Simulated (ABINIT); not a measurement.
# PtSe2 (P-3m1): one start, several treatments of the self-energy

Aim: compare treatments of exchange, screening and correlation for the gap of PtSe2 (P-3m1).

Program: ABINIT 10.8.3. Level of theory: PBE and many-body steps on it, plane waves. Results are calculated unless marked as measured.

### 1. Set-up

The structure is trigonal, space group P-3m1 (No. 164). The conventional cell has a = 3.717 Å, b = 3.717 Å, c = 5.820 Å, α = 90.00°, β = 90.00°, γ = 120.00°. Nearest to Pt lie 6 Se at 2.52 Å. Nearest to Se lie 3 Pt at 2.52 Å. Farther neighbours and most contacts between anions are not listed.

The cell and positions are those that the Materials Project relaxed with its own functionals (PBE, PBE+U or r2SCAN), kept fixed. Spin-orbit coupling is left out unless a step names it.

### 2. Empty states on the mesh, 3×3×2 mesh, 264 bands

This step: ABINIT 10.8.3; DFT, PBE, plane waves, norm-conserving pseudopotentials.

The sums over transitions need many empty states on a uniform mesh; this step solves for them.

Contents of run.abi:

```
acell 3*1.0 Angstrom
rprim 
  3.717306547987 0.000000000003 0.000000000000
  -1.858653273996 3.219281904210 0.000000000000
  0.000000000000 0.000000000000 5.820074020000
ntypat 2
znucl 78 34
natom 3
typat 1 2 2
xred 
  0.000000000000 0.000000000000 0.000000000000
  0.666666666667 0.333333333333 0.774611840000
  0.333333333333 0.666666666667 0.225388160000
pp_dirpath "pseudos"
pseudos "Pt.upf, Se.upf"
ecut 48
ngkpt 3 3 2
nshiftk 1
shiftk 0 0 0
kptopt 1
chksymbreak 0
iscf -2
irdden 1
istwfk *1
nband 264
nbdbuf 24
tolwfr 1e-09
nstep 60
prtvol 0
indata_prefix "in"
outdata_prefix "out"
tmpdata_prefix "tmp"
```

On the command line:

```sh
OMP_NUM_THREADS=1 mpirun -n 6 abinit run.abi > log
```

Numbers of over 12 decimals in the logs are rounded to 6 here.

What it wrote:

```text
.Version 10.8.3 of ABINIT. v10.8.2 released Aug 2026.

 Symmetries : space group P-3 m 1 (#164); Bravais hP (primitive hexag.)
[... echo of the input left out ...]
== DATASET  1 ==================================================================
-   mpi_nproc: 6, omp_nthreads: 1 (-1 if OMP is not activated)

--- !DatasetInfo
iteration_state: {dtset: 1, }
dimensions: {natom: 3, nkpt: 6, mband: 264, nsppol: 1, nspinor: 1, nspden: 1, mpw: 7482, }
cutoff_energies: {ecut:  48.0, pawecutdg:  -1.0, }
[...]
4.32310    4.34738    4.40594    4.41849    4.44077    4.44078    4.44944    4.44944
   4.48769    4.48835    4.48839    4.50163    4.50185    4.52935    4.53605    4.58404
 prteigrs : prtvol=0 or 1, do not print more k-points.

== END DATASET(S) ==============================================================
================================================================================

 -outvars: echo values of variables after computation  --------
            nband         264
             nkpt           6
          spgroup         164
 [... the other variables as echoed above ...]

 Calculation completed.
```

Elapsed: 4 min, on 6 MPI ranks of Arm Neoverse N1, shared host; peak memory 0.77 GiB.

Numbers from this step:

* gap: 0.7429 eV
* k of the valence top: 0, 0, 0
* k of the conduction bottom: 0.3333, 0.3333, 0
* least direct gap: 2.107 eV
* k points computed: 6
* lowest point of the top converged band, above the valence top: 109.0749 eV

On this mesh the gap is 0.743 eV.

The density comes from a self-consistent run that is not shown.

### 3. Screening, 3×3×2 mesh, 240 bands, screening to 190.5 eV

The RPA dielectric matrix is built and inverted for each q.

This step: RPA screening on PBE, plane waves, norm-conserving pseudopotentials.

Changes to run.abi since step 2:

```diff
@@ -21,10 +21,11 @@
 chksymbreak 0
-iscf -2
-irdden 1
 istwfk *1
-nband 264
-nbdbuf 24
-tolwfr 1e-09
-nstep 60
-prtvol 0
+occopt 1
+irdwfk 1
+optdriver 3
+nband 240
+ecuteps 7
+inclvkb 2
+awtr 1
+symchi 1
 indata_prefix "in"
```

On the command line:

```sh
OMP_NUM_THREADS=1 mpirun -n 8 abinit run.abi > log
```

What it wrote:

```text
.Version 10.8.3 of ABINIT. v10.8.2 released Aug 2026.

 Symmetries : space group P-3 m 1 (#164); Bravais hP (primitive hexag.)
[... echo of the input left out ...]
== DATASET  1 ==================================================================
-   mpi_nproc: 8, omp_nthreads: 1 (-1 if OMP is not activated)

--- !DatasetInfo
iteration_state: {dtset: 1, }
dimensions: {natom: 3, nkpt: 6, mband: 240, nsppol: 1, nspinor: 1, nspden: 1, mpw: 7482, }
cutoff_energies: {ecut:  48.0, pawecutdg:  -1.0, }
electrons: {nelect:   6.60000000E+01, charge:   0.00000000E+00, occopt:   1.00000000E+00, tsmear:   1.00000000E-02, }

 SCREENING: Calculation of the susceptibility and dielectric matrices

 Based on a program developped by R.W. Godby, V. Olevano, G. Onida, and L. Reining.
 Incorporated in ABINIT by V. Olevano, G.-M. Rignanese, and M. Torrent.
.Using double precision arithmetic ; gwpc =  8

[... cell and pseudopotentials left out ...]
--------------------------------------------------------------------------------

 ==== K-mesh for the wavefunctions ====
 Number of points in the irreducible wedge :     6
[... list of points left out ...]
 Together with 12 symmetry operations and time-reversal symmetry
 yields    18 points in the full Brillouin Zone.

 ==== Q-mesh for the screening function ====
 Number of points in the irreducible wedge :     6
[... list of points left out ...]
 Together with 12 symmetry operations and time-reversal symmetry
 yields    18 points in the full Brillouin Zone.

 setmesh: FFT mesh size selected  =    27x   27x   48
          total number of points  =        34992

 vcoul_init : cutoff-mode = AUXILIARY_FUNCTION
 q-points for optical limit:   1
     1)      0.000010    0.000020    0.000030

- screening: taking advantage of time-reversal symmetry
- Maximum band index for partially occupied states nbvw = 33
- Remaining bands to be divided among processors   nbcw = 207
- Number of bands treated by each node ~25

 Number of electrons calculated from density =   66.0000; Expected =   66.0000
 average of density, n =  0.140421
 r_s =    1.1935
 omega_plasma =   36.1469 [eV]

 calculating chi0 at frequencies [eV] :
  1    0.000000E+00    0.000000E+00
  2    0.000000E+00    3.614692E+01

--------------------------------------------------------------------------------
  q-point number  1        q = ( 0.000000, 0.000000, 0.000000) [r.l.u.]
--------------------------------------------------------------------------------
[... chi0 elements left out ...]
 For q-point:  0.000010 0.000020 0.000030
  dielectric constant =  10.8906
  dielectric constant without local fields =  13.5470

  Average fulfillment of the sum rule on Im[epsilon] for q-point    1 :     56.55  [%]
[... wings left out ...]
  q-point number  2        q = ( 0.333333, 0.000000, 0.000000) [r.l.u.]
--------------------------------------------------------------------------------
[... chi0 elements left out ...]
  Average fulfillment of the sum rule on Im[epsilon] for q-point    2 :     59.47  [%]

 [... 4 further q-points ...]
```

Elapsed: 2.7 min, on 8 MPI ranks; peak memory 2.7 GiB; 22 min of CPU time.

Numbers from this step:

```yaml
eps_infinity_with_local_fields_on_this_mesh_along_the_program_s_q_direction: 10.89
the_same_without_local_fields: 13.55
plasma_frequency: 36.15 eV
plane_waves_in_the_screening_matrix: 403
```

Local fields lower ε∞ by 20 %. On a Γ-centred mesh this coarse the value itself is usually too large, while a short band sum pulls it down.

### 4. G0W0, Godby-Needs plasmon pole

The self-energy is evaluated for the states that the input lists, and the levels follow from it, in one-shot runs by the linearised quasiparticle equation.

This step: G0W0 on PBE, plane waves, norm-conserving pseudopotentials.

Changes to run.abi since step 3:

```diff
@@ -24,8 +24,19 @@
 irdwfk 1
-optdriver 3
+optdriver 4
 nband 240
+gwcalctyp 0
+ecutsigx 48
+symsigma 1
+nkptgw 3
+kptgw 
+  0.0000000000 0.0000000000 0.0000000000
+  0.3333333333 0.3333333333 0.0000000000
+  0.3333333333 0.0000000000 0.5000000000
+bdgw 
+  31 35
+  32 35
+  32 35
 ecuteps 7
-inclvkb 2
-awtr 1
-symchi 1
+irdscr 1
+ppmodel 1
 indata_prefix "in"
```

What it wrote:

```text
.Version 10.8.3 of ABINIT. v10.8.2 released Aug 2026.

 Symmetries : space group P-3 m 1 (#164); Bravais hP (primitive hexag.)
[... echo of the input left out ...]
== DATASET  1 ==================================================================
-   mpi_nproc: 8, omp_nthreads: 1 (-1 if OMP is not activated)

--- !DatasetInfo
iteration_state: {dtset: 1, }
dimensions: {natom: 3, nkpt: 6, mband: 240, nsppol: 1, nspinor: 1, nspden: 1, mpw: 7482, }
cutoff_energies: {ecut:  48.0, pawecutdg:  -1.0, }
electrons: {nelect:   6.60000000E+01, charge:   0.00000000E+00, occopt:   1.00000000E+00, tsmear:   1.00000000E-02, }

 SIGMA: Calculation of the GW corrections

 Based on a program developped by R.W. Godby, V. Olevano, G. Onida, and L. Reining.
 Incorporated in ABINIT by V. Olevano, G.-M. Rignanese, and M. Torrent.
.Using double precision arithmetic ; gwpc =  8

[... cell and pseudopotentials left out ...]
--------------------------------------------------------------------------------

 ==== K-mesh for the wavefunctions ====
 Number of points in the irreducible wedge :     6
[... list of points left out ...]
 Together with 12 symmetry operations and time-reversal symmetry
 yields    18 points in the full Brillouin Zone.

 ==== Q-mesh for screening function ====
 Number of points in the irreducible wedge :     6
[... list of points left out ...]
 Together with 12 symmetry operations and time-reversal symmetry
 yields    18 points in the full Brillouin Zone.

 vcoul_init : cutoff-mode = AUXILIARY_FUNCTION
 q-points for optical limit:   1
     1)      0.000010    0.000020    0.000030
 setmesh: FFT mesh size selected  =    40x   40x   72
          total number of points  =       115200

 Number of electrons calculated from density =   66.0000; Expected =   66.0000
 average of density, n =  0.140421
 r_s =    1.1935
 omega_plasma =   36.1469 [eV]

 === KS Band Gaps ===
  >>>> For spin  1
   Minimum direct gap =   2.1068 [eV], located at k-point      :   0.3333  0.0000  0.5000
   Fundamental gap    =   0.7429 [eV], Top of valence bands at :   0.0000  0.0000  0.0000
                                       Bottom of conduction at :   0.3333  0.3333  0.0000
 SIGMA fundamental parameters:
 PLASMON POLE MODEL  1
 number of plane-waves for SigmaX                 7415
 number of plane-waves for SigmaC and W            403
 number of plane-waves for wavefunctions          7415
 number of bands                                   240
 number of independent spin polarizations            1
 number of spinorial components                      1
 number of k-points in IBZ                           6
 number of q-points in IBZ                           6
 number of symmetry operations                      12
 number of k-points in BZ                           18
 number of q-points in BZ                           18
 number of frequencies for dSigma/dE                 9
 frequency step for dSigma/dE [eV]                0.25
 number of omega for Sigma on real axis              0
 max omega for Sigma on real axis  [eV]           0.00
 zcut for avoiding poles [eV]                     0.10

 EPSILON^-1 parameters (SCR file):
 dimension of the eps^-1 matrix on file            403
 dimension of the eps^-1 matrix used               403
 number of plane-waves for wavefunctions          7415
 number of bands                                   240
 number of q-points in IBZ                           6
 number of frequencies                               2
 number of real frequencies                          1
 number of imag frequencies                          1

 matrix elements of self-energy operator (all in [eV])

 Perturbative Calculation

--- !SelfEnergy_ee
iteration_state: {dtset: 1, }
kpoint     : [   0.000,    0.000,    0.000, ]
spin       : 1
KS_gap     :    2.266
QP_gap     :    3.171
Delta_QP_KS:    0.905
data: !SigmaeeData |
     Band     E0 <VxcDFT>   SigX SigC(E0)      Z dSigC/dE  Sig(E)    E-E0       E
       31   6.421 -15.102 -16.685   1.084   0.801  -0.249 -15.501  -0.399   6.023
       32   6.421 -15.102 -16.685   1.084   0.801  -0.249 -15.501  -0.399   6.023
       33   6.958 -14.762 -15.735   0.567   0.799  -0.252 -15.086  -0.324   6.634
       34   9.224 -17.563 -13.929  -2.905   0.797  -0.255 -16.982   0.581   9.805
       35   9.224 -17.563 -13.929  -2.905   0.797  -0.255 -16.982   0.581   9.805

--- !SelfEnergy_ee
iteration_state: {dtset: 1, }
kpoint     : [   0.333,    0.333,    0.000, ]
spin       : 1
KS_gap     :    2.129
QP_gap     :    2.773
Delta_QP_KS:    0.643
data: !SigmaeeData |
     Band     E0 <VxcDFT>   SigX SigC(E0)      Z dSigC/dE  Sig(E)    E-E0       E
       32   5.572 -18.084 -21.248   2.956   0.792  -0.262 -18.248  -0.165   5.407
[...]
--- !SelfEnergy_ee
iteration_state: {dtset: 1, }
kpoint     : [   0.333,    0.000,    0.500, ]
spin       : 1
KS_gap     :    2.107
QP_gap     :    2.890
Delta_QP_KS:    0.784
data: !SigmaeeData |
     Band     E0 <VxcDFT>   SigX SigC(E0)      Z dSigC/dE  Sig(E)    E-E0       E
[...]
33   6.004 -15.784 -17.923   1.756   0.796  -0.256 -16.089  -0.305   5.699
       34   8.111 -17.172 -13.687  -2.888   0.801  -0.248 -16.694   0.478   8.589
       35   8.791 -17.047 -13.315  -3.053   0.798  -0.253 -16.505   0.542   9.333

== END DATASET(S) ==============================================================
================================================================================

 -outvars: echo values of variables after computation  --------
           etotal      0.0000000000E+00
            nband         240
             nkpt           6
          spgroup         164
 [... the other variables as echoed above ...]

 Calculation completed.
```

Run time: 53 s. Hardware: 8 MPI ranks; peak memory 2.1 GiB; 7 min of CPU time.

This step gave:

| Item | Value |
| --- | --- |
| G0W0 gap on the points computed | 1.546 eV |
| starting gap on the mesh | 0.7429 eV |
| k of the valence top | 0, 0, 0 |
| k of the conduction bottom | 0.3333, 0.3333, 0 |
| Z at the valence top | 0.799 |
| Z at the conduction bottom | 0.802 |
| least direct G0W0 gap on the computed points | 2.773 eV |

The gap on the mesh goes from 0.74 eV to 1.55 eV, a correction of +0.80 eV.

### 5. G0W0, Hybertsen-Louie plasmon pole

Changes to run.abi since step 4:

```diff
@@ -40,3 +40,3 @@
 irdscr 1
-ppmodel 1
+ppmodel 2
 indata_prefix "in"
```

What it wrote:

```text
.Version 10.8.3 of ABINIT. v10.8.2 released Aug 2026.

 Symmetries : space group P-3 m 1 (#164); Bravais hP (primitive hexag.)
[... echo of the input left out ...]
== DATASET  1 ==================================================================
-   mpi_nproc: 8, omp_nthreads: 1 (-1 if OMP is not activated)

--- !DatasetInfo
iteration_state: {dtset: 1, }
dimensions: {natom: 3, nkpt: 6, mband: 240, nsppol: 1, nspinor: 1, nspden: 1, mpw: 7482, }
cutoff_energies: {ecut:  48.0, pawecutdg:  -1.0, }
electrons: {nelect:   6.60000000E+01, charge:   0.00000000E+00, occopt:   1.00000000E+00, tsmear:   1.00000000E-02, }

 SIGMA: Calculation of the GW corrections

 Based on a program developped by R.W. Godby, V. Olevano, G. Onida, and L. Reining.
 Incorporated in ABINIT by V. Olevano, G.-M. Rignanese, and M. Torrent.
.Using double precision arithmetic ; gwpc =  8

[... cell and pseudopotentials left out ...]
--------------------------------------------------------------------------------

 ==== K-mesh for the wavefunctions ====
 Number of points in the irreducible wedge :     6
[... list of points left out ...]
 Together with 12 symmetry operations and time-reversal symmetry
 yields    18 points in the full Brillouin Zone.

 ==== Q-mesh for screening function ====
 Number of points in the irreducible wedge :     6
[... list of points left out ...]
 Together with 12 symmetry operations and time-reversal symmetry
 yields    18 points in the full Brillouin Zone.

 vcoul_init : cutoff-mode = AUXILIARY_FUNCTION
 q-points for optical limit:   1
     1)      0.000010    0.000020    0.000030
 setmesh: FFT mesh size selected  =    40x   40x   72
          total number of points  =       115200

 Number of electrons calculated from density =   66.0000; Expected =   66.0000
[...]
number of plane-waves for wavefunctions          7415
 number of bands                                   240
 number of q-points in IBZ                           6
 number of frequencies                               2
 number of real frequencies                          1
 number of imag frequencies                          1

 matrix elements of self-energy operator (all in [eV])

 Perturbative Calculation

--- !SelfEnergy_ee
iteration_state: {dtset: 1, }
kpoint     : [   0.000,    0.000,    0.000, ]
spin       : 1
KS_gap     :    2.266
QP_gap     :    3.367
Delta_QP_KS:    1.101
data: !SigmaeeData |
     Band     E0 <VxcDFT>   SigX SigC(E0)      Z dSigC/dE  Sig(E)    E-E0       E
       31   6.421 -15.102 -16.685   0.471   0.870  -0.150 -16.069  -0.966   5.455
       32   6.421 -15.102 -16.685   0.471   0.870  -0.150 -16.069  -0.966   5.455
       33   6.958 -14.762 -15.735  -0.030   0.870  -0.150 -15.634  -0.872   6.086
[...]
--- !SelfEnergy_ee
iteration_state: {dtset: 1, }
kpoint     : [   0.333,    0.333,    0.000, ]
spin       : 1
KS_gap     :    2.129
QP_gap     :    2.926
Delta_QP_KS:    0.797
data: !SigmaeeData |
     Band     E0 <VxcDFT>   SigX SigC(E0)      Z dSigC/dE  Sig(E)    E-E0       E
[...]
--- !SelfEnergy_ee
iteration_state: {dtset: 1, }
kpoint     : [   0.333,    0.000,    0.500, ]
spin       : 1
KS_gap     :    2.107
QP_gap     :    3.066
Delta_QP_KS:    0.959
data: !SigmaeeData |
     Band     E0 <VxcDFT>   SigX SigC(E0)      Z dSigC/dE  Sig(E)    E-E0       E
[...]
34   8.111 -17.172 -13.687  -3.373   0.869  -0.150 -17.074   0.098   8.209
       35   8.791 -17.047 -13.315  -3.519   0.869  -0.150 -16.862   0.185   8.976

== END DATASET(S) ==============================================================
================================================================================

 -outvars: echo values of variables after computation  --------
           etotal      0.0000000000E+00
            nband         240
             nkpt           6
          spgroup         164
 [... the other variables as echoed above ...]

 Calculation completed.
```

The job ended after 50 s (8 MPI ranks; peak memory 2 GiB).

This step gave:

```
G0W0 gap on the points computed              : 1.729 eV
starting gap on the mesh                     : 0.7429 eV
k of the valence top                         : 0, 0, 0
k of the conduction bottom                   : 0.3333, 0.3333, 0
Z at the valence top                         : 0.87
Z at the conduction bottom                   : 0.87
least direct G0W0 gap on the computed points : 2.926 eV
```

Against G0W0 in ABINIT (3×3×2 mesh, 240 bands, screening to 190.5 eV, Godby-Needs plasmon pole), the gap moves by +0.183 eV.

### 6. G0W0, von der Linden-Horsch plasmon pole

Changes to run.abi since step 5:

```diff
@@ -40,3 +40,3 @@
 irdscr 1
-ppmodel 2
+ppmodel 3
 indata_prefix "in"
```

What it wrote:

```text
.Version 10.8.3 of ABINIT. v10.8.2 released Aug 2026.

 Symmetries : space group P-3 m 1 (#164); Bravais hP (primitive hexag.)
[... echo of the input left out ...]
== DATASET  1 ==================================================================
-   mpi_nproc: 8, omp_nthreads: 1 (-1 if OMP is not activated)

--- !DatasetInfo
iteration_state: {dtset: 1, }
dimensions: {natom: 3, nkpt: 6, mband: 240, nsppol: 1, nspinor: 1, nspden: 1, mpw: 7482, }
cutoff_energies: {ecut:  48.0, pawecutdg:  -1.0, }
[...]
Band     E0 <VxcDFT>   SigX SigC(E0)      Z dSigC/dE  Sig(E)    E-E0       E
[...]
34   8.111 -17.172 -13.687  -3.380   0.868  -0.152 -17.081   0.092   8.203
       35   8.791 -17.047 -13.315  -3.550   0.869  -0.151 -16.889   0.158   8.950

== END DATASET(S) ==============================================================
================================================================================

 -outvars: echo values of variables after computation  --------
           etotal      0.0000000000E+00
            nband         240
             nkpt           6
          spgroup         164
 [... the other variables as echoed above ...]

 Calculation completed.
```

The job ended after 23 s (8 MPI ranks; peak memory 1.9 GiB; 3 min of CPU time).

This step gave:

- G0W0 gap on the points computed: 1.79 eV
- starting gap on the mesh: 0.7429 eV
- k of the valence top: 0, 0, 0
- k of the conduction bottom: 0.3333, 0.3333, 0
- least direct G0W0 gap on the computed points: 2.876 eV

Against G0W0 in ABINIT (3×3×2 mesh, 240 bands, screening to 190.5 eV, Godby-Needs plasmon pole), the gap moves by +0.244 eV.

(Continued in part 2 of 2.)

[Paths, hosts, dates, memory and timing lines, banners, echoed tables and standing remarks are left out of the program output.]

[Logs are printed without paths, hosts, clocks, repeated set-up lines and the standing remarks that a program may print on its own settings, such as how far it seeks lower states.]

[Runs of the session that timed out or met a known fault of the program may be left out.]

[Hosts, paths, dates, database ids (printed as entryN), source tags and the programs' standing remarks are cut or masked in the printed files.]

[G0W0 gaps are taken among the corrected bands and points alone; a level outside them can change the order at an edge.]

[Where the unnamed code stands beside ABINIT at settings called matched, ABINIT's density can come from a denser mesh and the files from another edition; pairs whose starting gaps differed by over 0.03 eV were left out, so agreement reads better than it is.]
